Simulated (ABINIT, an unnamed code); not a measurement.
Planning a run of ABINIT 10.8.3.22 (patched build) on LiCl (Fm-3m). The input:

```
acell 3*1.0 Angstrom
rprim 
  0.000000000000 2.564770000000 2.564770000000
  2.564770000000 0.000000000000 2.564770000000
  2.564770000000 2.564770000000 -0.000000000000
ntypat 2
znucl 3 17
natom 2
typat 1 2
xred 
  0.000000000000 0.000000000000 0.000000000000
  0.500000000000 0.500000000000 0.500000000000
pp_dirpath "pseudos"
pseudos "Li.upf, Cl.upf"
ecut 33
ngkpt 8 8 8
nshiftk 1
shiftk 0.11 0.21 0.31
kptopt 3
chksymbreak 0
istwfk *1
occopt 1
irdwfk 1
optdriver 99
bs_calctype 1
mbpt_sciss 2.859 eV
bs_loband 3
nband 9
bs_exchange_term 1
bs_coulomb_term 21
bs_coupling 0
bs_algorithm 2
bs_freq_mesh 0 15 0.1 eV
zcut 0.15 eV
ecuteps 3
ecutwfn 16.5
inclvkb 2
mdf_epsinf 3.04
irdden 1
bs_haydock_niter 300
bs_haydock_tol -0.02 0
indata_prefix "in"
outdata_prefix "out"
tmpdata_prefix "tmp"
```

The database entry behind the starting cell differs from later determinations by our own check (0.1 to 0.3 % short, probably kX units), so it need not match the best structure at ambient conditions.

```sh
abinit run.abi > log
```

**Question.** How long will it take on 1 MPI rank of Arm Neoverse V1, shared host, and how much memory?

It took 20 min; on shared hardware allow 9.9 min to 40 min. Peak host memory was 0.87 GiB.

The kernel grows as the square of the matrix size, and full diagonalisation as its cube.

[Paths, hosts, dates, memory and timing lines, banners, echoed tables and standing remarks are left out of the program output.]

[Logs are printed without paths, hosts, clocks, repeated set-up lines and the standing remarks that a program may print on its own settings, such as how far it seeks lower states.]

[Runs of the session that timed out or met a known fault of the program may be left out.]

[Hosts, paths, dates, database ids (printed as entryN), source tags and the programs' standing remarks are cut or masked in the printed files.]

[G0W0 gaps are taken among the corrected bands and points alone; a level outside them can change the order at an edge.]

[Where the unnamed code stands beside ABINIT at settings called matched, ABINIT's density can come from a denser mesh and the files from another edition; pairs whose starting gaps differed by over 0.03 eV were left out, so agreement reads better than it is.]
